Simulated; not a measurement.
# Screening in InAgTe2 (I-42d)

Aim: the electronic dielectric constant of InAgTe2 (I-42d) by perturbation theory, a sum over states and the RPA step of G0W0.

Calculated with an electronic-structure code; linear response on PBE, plane waves, PAW.

In doubt: the program warns that the response may not be converged on this k-mesh (step 2), which bears on dielectric and field responses.

## Step 1: The starting structure

Symmetry: I-42d, No. 122, tetragonal system. The conventional cell has a = 6.467 Å, b = 6.467 Å, c = 12.633 Å, α = 90.00°, β = 90.00°, γ = 90.00°. Nearest to In lie 4 Te at 2.80 Å. Nearest to Ag lie 4 Te at 2.75 Å. Te has 2 Ag at 2.75 Å and 2 In at 2.80 Å nearest. Farther neighbours and most contacts between anions are not listed.

Geometry: measured cell, ions relaxed with PBE. The runs that relaxed it are not among those shown. Spin-orbit coupling is left out unless a step names it. The default PAW set here is soft_2. Its files were made with PBE.

## Step 2: Response to a homogeneous field

The response to a uniform field gives ε∞, a yardstick for the screening that GW builds on its mesh.

This step: dielectric response by perturbation theory, PBE, plane waves, PAW.

File input.yaml:

```yaml
crystal:
  lattice:
    - [-3.2336, 3.2336, 6.31655]
    - [3.2336, -3.2336, 6.31655]
    - [3.2336, 3.2336, -6.31655]
  atoms:
    - { symbol: In, position: [0.5, 0.5, 0.0] }
    - { symbol: In, position: [0.25, 0.75, 0.5] }
    - { symbol: Ag, position: [0.0, 0.0, 0.0] }
    - { symbol: Ag, position: [0.75, 0.25, 0.5] }
    - { symbol: Te, position: [0.375, 0.3681084196, 0.4931084196] }
    - { symbol: Te, position: [0.6318915804, 0.125, 1.0068915804] }
    - { symbol: Te, position: [0.875, 0.8818915804, 0.5068915804] }
    - { symbol: Te, position: [0.1181084196, 0.625, -0.0068915804] }
kpoints:
  mp_grid: { grid: [6, 6, 6] }
hamiltonian:
  xc: pbe
scf:
  occupations: { method: fixed }
dielectric: {}
```

The run is started by

```bash
$ dft run input.yaml --threads 24 --pin off --max-ram 82944MiB --backend cuda --events-out ev --progress --plain --runs-dir out --devices 1 --max-vram 78GiB
```

Numbers of over 12 decimals in the logs are rounded to 6 here.

What it wrote:

```text
GPUs: using 1 of 1 available (devices: 1).
Engine: dft, aarch64-unknown-linux-gnu
Pseudopotentials: kind: paw
Pseudopotential: In, paw, valence charge 13, recommended cutoff 420 eV (normal), In.paw
Pseudopotential: Ag, paw, valence charge 19, recommended cutoff 420 eV (normal), Ag.paw
Pseudopotential: Te, paw, valence charge 16, recommended cutoff 420 eV (normal), Te.paw
Functional definition: PBE
  parameter kappa = 0.804
  parameter beta = 0.066725
  exchange = pbe_x(kappa = kappa, mu = beta*pi^2/3)
  correlation = pbe_c(beta = beta)
[...]
Crystal: 8 atoms, lattice volume = 264.188 Å³
Basis set: ecut = 420 eV, 5149 PW (Γ), exchange–correlation on 120×120×120 points (8 copies of the dense FFT grid, shifted against one another)
Bands: 77, of which v1, the nominal top of the filled ones, is band 64 counted from 1 (63 counted from 0)
Symmetry: 8 space group operations
k-points: 112 of 216 (irreducible under 1 space group operation, time reversal used)
Non-local potential: In, projectors of the file, l = 0: 2, l = 1: 2, l = 2: 2, l = 3: 2
Non-local potential: Ag, projectors of the file, l = 0: 3, l = 1: 2, l = 2: 2, l = 3: 1
Non-local potential: Te, projectors of the file, l = 0: 2, l = 1: 2, l = 2: 2, l = 3: 2
PAW form: soft (Blöchl's): semilocal exchange-correlation on the pseudo side does not see the compensation charge
PAW one-centre angular grid: In, 590 points (default); XC on 64 Gauss nodes
PAW one-centre angular grid: Ag, 590 points (default); XC on 64 Gauss nodes
PAW one-centre angular grid: Te, 590 points (default); XC on 64 Gauss nodes
Initial density: superposition of atomic densities (neutral atoms: chi_scale 0, normalization atom), corrected by the library's trained network
Initial wavefunctions: pseudopotential atomic-orbital guess
[...]
Functional: x = pbe(κ = 0.804, μ = 0.219515), c = pbe(β = 0.066725)
SCF iter   1: F=—  HF=-54298.820761 eV  |F-HF|=—  |Δ(HF+E_count)|=         —  Δρ=8.55e-4  dr2=3.21e-3  ethr=1.77e-3  ⟨swp⟩=5.0  Hψ=27356  notcnv=0  defer=1232
preconditioner: auto → Resta (q_TF=auto, 2.418 Å⁻¹)  ε∞=3.9  [insulator: Δε(μ)=0.164 eV  Ē_g=11.355 eV  n_scr=68 (ndim 8)  ℏωp=19.4 eV  f_vac=0.146  ε∞_Penn≈3.9]
SCF iter   2: F=—  HF=-54298.821023 eV  |F-HF|=—  |Δ(HF+E_count)|=   2.62e-4  Δρ=4.86e-4  dr2=8.21e-4  ethr=2.51e-6  ⟨swp⟩=3.5  Hψ=21239  notcnv=0  defer=1232
[...]
SCF iter   9: F=-54298.822680 eV  HF=-54298.822680 eV  |F-HF|=4.37e-11  |Δ(HF+E_count)|=   1.50e-9  Δρ=1.52e-7  dr2=5.95e-11  ethr=1.00e-12  ⟨swp⟩=13.0  Hψ=38761  notcnv=0
SCF 1 converged in 9 iterations: F = -54298.822680 eV  dr2 = 5.95e-11
  greatest PAW one-centre occupation: 1.000 electrons in one spin orbital (limit 2), on the Ag atom at site 3 (counted from 0), in its partial waves of l = 0
the response reads at least the filled bands of the reference SCF and the lowest empty band at each k-point, and that SCF's band table does not vouch for those bands. The notice of the band table in this run's record says why
[...]
NSCF: frozen V_eff on 1 k-points
[...]
NSCF: frozen V_eff on 1 k-points
[...]
NSCF: frozen V_eff on 1 k-points
[...]
NSCF: frozen V_eff on 1 k-points
[...]
DFPT response loops at Γ: preconditioner auto → Resta (q_TF=auto, 2.418 Å⁻¹)  ε∞=18.9 (no band partly filled); β = 1.00, the filter's whole step (`scf.mixing.beta` (0.50) is not read by the response loops at its default; to damp them type it under 1.00, their step now; it binds the ground state too); Broyden in place of MSR1
── the response to a field inside a basis, on 10×10×12 k-points: an SCF that follows is theirs, and a resumed run solves both again ──
[...]
Bands: 65, of which v1, the nominal top of the filled ones, is band 64 counted from 1 (63 counted from 0)
k-points: 330 of 1200 (irreducible under 2 space group operations, time reversal used)
[...]
Eigensolver: Dense (330 Hₖ)
SCF iter   1: F=—  HF=-54298.606176 eV  |F-HF|=—  |Δ(HF+E_count)|=         —  Δρ=3.01e-4  dr2=1.01e-4  ethr=1.00e-1
preconditioner: auto → Resta (q_TF=auto, 2.418 Å⁻¹)  ε∞=5.9  [insulator: Δε(μ)=0.447 eV  Ē_g=8.759 eV  n_scr=68 (ndim 8)  ℏωp=19.4 eV  f_vac=0.144  ε∞_Penn≈5.9]
SCF iter   2: F=—  HF=-54298.606136 eV  |F-HF|=—  |Δ(HF+E_count)|=   3.98e-5  Δρ=1.46e-4  dr2=3.84e-5  ethr=7.90e-8
SCF iter   3: F=—  HF=-54298.606139 eV  |F-HF|=—  |Δ(HF+E_count)|=   2.42e-6  Δρ=4.80e-5  dr2=6.87e-6  ethr=3.00e-8
SCF iter   4: F=—  HF=-54298.606139 eV  |F-HF|=—  |Δ(HF+E_count)|=   4.96e-7  Δρ=1.85e-5  dr2=1.55e-6  ethr=5.37e-9
SCF iter   5: F=—  HF=-54298.606139 eV  |F-HF|=—  |Δ(HF+E_count)|=   1.93e-7  Δρ=6.43e-6  dr2=1.56e-7  ethr=1.21e-9
SCF iter   6: F=-54298.606140 eV  HF=-54298.606140 eV  |F-HF|=1.17e-8  |Δ(HF+E_count)|=   2.04e-7  Δρ=1.66e-6  dr2=1.08e-8  ethr=1.22e-10
SCF 1 converged in 6 iterations: F = -54298.606140 eV  dr2 = 1.08e-8
[...]
DFPT response loops at Γ: preconditioner auto → Resta (q_TF=auto, 2.418 Å⁻¹)  ε∞=11.6 (no band partly filled); β = 1.00, the filter's whole step (`scf.mixing.beta` (0.50) is not read by the response loops at its default; to damp them type it under 1.00, their step now; it binds the ground state too); Broyden in place of MSR1
WARN: field response: inside a basis, on 10×10×12 points, no mesh in reach settles it: take ε∞, Z* and everything formed from them with what they may err, as stated (eps_inf_uncertainty, zstar_uncertainty_e), and compare with field_mesh: kpoints on a denser kpoints.mp_grid
SCF converged after 9 iterations
Free energy (F): -54298.822680 eV
Harris-Foulkes:  -54298.822680 eV  (|F-HF|=4.37e-11)
Internal energy: -54298.822680 eV  (E = F + TS)
E sigma→0 (E₀):  -54298.822680 eV
Fermi energy:    7.810049 eV
--- Per-component energies (eV) ---
  E_band       = -2018.570752
  E_kinetic    = 2264.508238
  E_local      = -15521.875919  (includes V_loc(G=0)·N_el)
  E_nonlocal   = -343.392689
  E_hartree    = 7810.994819
  E_xc         = -1296.162049
  E_vxc        = -1083.172304  (∫ρ·V_xc dr)
  E_paw        = -34767.789713  (= ΣΔE_a)
  E_vpaw       = -2956.627582  (= ΣTr[D̂ρ^β])
  E_aug_tail   = -0.000116  (compensation charges beyond the density's cutoff)
  E_ewald      = -12445.105251
  E_smearing   = -0.000000  (= −TS)
  E_closure    = 0.000000  (closes the sum)
  Σ components = -54298.822680   (vs F -54298.822680, Δ=0.00e0)
--- Band table (eV; the first three rows and the last of 112) ---
  k-point 0: bands = [... 60 lower, 5.7501]
  k-point 1: bands = [... 60 lower, 6.0779]
  k-point 2: bands = [... 60 lower, 6.3466]
  k-point 111: bands = ["-83.5283", "-83.5283", "-47.0364", "-47.0364", "-47.0212", "-47.0212", "-47.0211", "-47.0211", "-28.8661", "-28.8661", "-28.8655", "-28.8655", "-28.8654", "-28.8654", "-28.8653", "-28.8653", "-28.7982", "-28.7982", "-28.7979", "-28.7979", "-28.7721", "-28.7721", "-28.7714", "-28.7714", "-28.7564", "-28.7564", "-28.7562", "-28.7562", "-7.0580", "-7.0580", "-7.0239", "-7.0239", "-6.9635", "-6.9 [...]
--- Dielectric response (ions clamped): 3 representative field directions + reference, inside a basis on a mesh of 1200 k-points (Σ response iterations 18) ---
  ε∞ (high-frequency dielectric tensor):
       12.212933     0.000000     0.000000
        0.000000    12.212933     0.000000
        0.000000     0.000000    11.915104
  Born effective charges Z* (e; rows j = field, columns β = displacement):
    site 0:
         2.69162   -0.35464    0.00000
         0.35464    2.69162    0.00000
        -0.00000   -0.00000    2.88083
    site 1:
         2.69162    0.35464    0.00000
        -0.35464    2.69162   -0.00000
        -0.00000   -0.00000    2.88083
    site 2:
         1.17860   -0.13169    0.00000
         0.13169    1.17860    0.00000
        -0.00000    0.00000    1.14560
    site 3:
         1.17860    0.13169   -0.00000
        -0.13169    1.17860    0.00000
        -0.00000    0.00000    1.14560
    site 4:
        -1.70925   -0.00000    0.00000
        -0.00000   -2.16097    0.67495
        -0.00000    0.58763   -2.01321
    site 5:
        -2.16097   -0.00000   -0.67495
         0.00000   -1.70925   -0.00000
        -0.58763    0.00000   -2.01321
    site 6:
        -1.70925   -0.00000   -0.00000
         0.00000   -2.16097   -0.67495
        -0.00000   -0.58763   -2.01321
    site 7:
        -2.16097   -0.00000    0.67495
        -0.00000   -1.70925    0.00000
         0.58763   -0.00000   -2.01321
  Z* charge neutrality: 5.480e-2 e pre-enforcement
  solved inside a basis spanned on kpoints, on 10×10×12 k-points, which do not settle them: ε∞ is read to err by 1.2e1, Z* by 3.1e0 e (field_mesh: kpoints solves on kpoints); Z* is corrected for what the basis lacks
```

It took 40 s on 1 × NVIDIA GB200 (shared by 2 runs) with 24 threads of Arm Neoverse V2, shared host; peak memory 20 GiB.

This step gave:

```
stated error of ε∞ : 12
```

One over ε∞ averages 0.08, well under the quarter of exact exchange in PBE0, which by this rule of thumb may open the gap too far.

High-frequency dielectric tensor:

```
12.21  0.00  0.00
 0.00 12.21  0.00
 0.00  0.00 11.92
```

Born effective charge (e), principal values of the symmetric part by kind of site:

```
atom  atoms with these values    low  middle   high   mean
 In1                        2   2.69    2.69   2.88   2.75
 Ag3                        2   1.15    1.18   1.18   1.17
 Te5                        4  -2.72   -1.71  -1.45  -1.96
```

In full for Ag3:

```
 1.18 -0.13  0.00
 0.13  1.18  0.00
 0.00  0.00  1.15
```

## Step 3: Independent-particle spectrum

The independent-particle spectrum shows where the oscillator strength lies, before excitons and local fields.

This step: independent-particle optics on PBE, plane waves, PAW.

input.yaml, as its differences from that of step 2:

```diff
@@ -20,2 +20,4 @@
   occupations: { method: fixed }
-dielectric: {}
+  n_extra_bands: 181
+output:
+  optics: { e_range: [0, 25], de: 0.1, sigma: 0.2 }
```

What it wrote:

```text
[...]
GPUs: using 1 of 1 available (devices: 1).
[...]
concurrent solve slots: 15 of 24 are kept, ahead of what memory takes: no pass of the eigensolver takes more rounds on 15
[...]
Crystal: 8 atoms, lattice volume = 264.188 Å³
Basis set: ecut = 420 eV, 5149 PW (Γ)
Bands: 245, of which v1, the nominal top of the filled ones, is band 64 counted from 1 (63 counted from 0)
Symmetry: 8 space group operations
[...]
k-points: 30 of 216 (time reversal used)
[...]
SCF iter   1: F=—  HF=-54298.822370 eV  |F-HF|=—  |Δ(HF+E_count)|=         —  Δρ=8.59e-4  dr2=3.25e-3  ethr=1.77e-3  ⟨swp⟩=4.0  Hψ=24190  notcnv=0  defer=5286
[...]
SCF iter   6: F=—  HF=-54298.822751 eV  |F-HF|=—  |Δ(HF+E_count)|=   4.88e-6  Δρ=6.74e-6  dr2=1.49e-7  ethr=1.23e-9  ⟨swp⟩=2.0  Hψ=2867  notcnv=0  defer=5270
[...]
SCF iter   8: F=—  HF=-54298.822751 eV  |F-HF|=—  |Δ(HF+E_count)|=   2.32e-8  Δρ=4.89e-7  dr2=6.00e-10  ethr=5.67e-12  ⟨swp⟩=2.0  Hψ=3167  notcnv=0  defer=5282
[...]
SCF iter  10: F=-54298.822751 eV  HF=-54298.822751 eV  |F-HF|=7.28e-12  |Δ(HF+E_count)|=  7.28e-12  Δρ=2.51e-8  dr2=1.55e-12  ethr=1.00e-12  ⟨swp⟩=17.1  Hψ=69527  notcnv=0
SCF 1 converged in 10 iterations: F = -54298.822751 eV  dr2 = 1.55e-12
[...]
Optics k sum: 0 of 30 k-points
Optics k sum: 2 of 30 k-points
[...]
Optics k sum: 14 of 30 k-points
[...]
SCF converged after 10 iterations
[...]
```

It took 42 s on 1 × NVIDIA GB200 (shared by 2 runs) with 24 threads; peak memory 6.2 GiB.

Numbers from this step:

```
ε∞ without local fields (xx, yy, zz)                                   : 13.36, 13.36, 14.10
electrons in the f-sum (xx, yy, zz)                                    : 103.4, 103.4, 103.5
bands in the explicit sum (the static value is completed to all bands) : 245
```

The sum gives ε∞ = 13.36 and 14.10 without local fields.

The ε₂ has structure finer than the step of the table below, so its rows give means over 1 eV, whole bins alone (the curve runs from 0 to 25 eV). Peaks (eV: height): xx=yy 1.9: 10.8, 4.3: 15.1; zz 1.8: 10.8, 3.4: 11.9, 5.2: 11.5.

Independent particles, no local fields, Gaussian width 0.2 eV. Table of ε₂ by photon energy; means over each step:

```
photon energy (eV)  xx=yy     zz
                 1   3.38   3.46
                 2   9.05   8.11
                 3   6.90   8.22
                 4   12.2   9.20
                 5   9.20   9.51
                 6   6.40   6.84
                 7   3.92   3.95
                 8   2.68   2.91
                 9   1.90   2.15
                10   1.13   1.12
                11  0.790  0.800
                12  0.723  0.725
                13  0.682  0.729
                14  0.586  0.566
                15  0.499  0.512
                16  0.456  0.467
                17  0.405  0.392
                18  0.424  0.459
                19  0.438  0.445
                20  0.374  0.357
                21  0.291  0.286
                22  0.260  0.260
                23  0.255  0.258
                24  0.240  0.236
```

[end of part 1 of 2]

[Paths, hosts, dates, memory and timing lines, banners, echoed tables and standing remarks are left out of the program output.]

[Logs are printed without paths, hosts, clocks, repeated set-up lines and the standing remarks that a program may print on its own settings, such as how far it seeks lower states.]

[Runs of the session that timed out or met a known fault of the program may be left out.]

[Cells called generated may have been cut or substituted from an entry of the Crystallography Open Database or the Materials Project.]

[Hosts, paths, dates, database ids (printed as entryN), source tags and the programs' standing remarks are cut or masked in the printed files.]
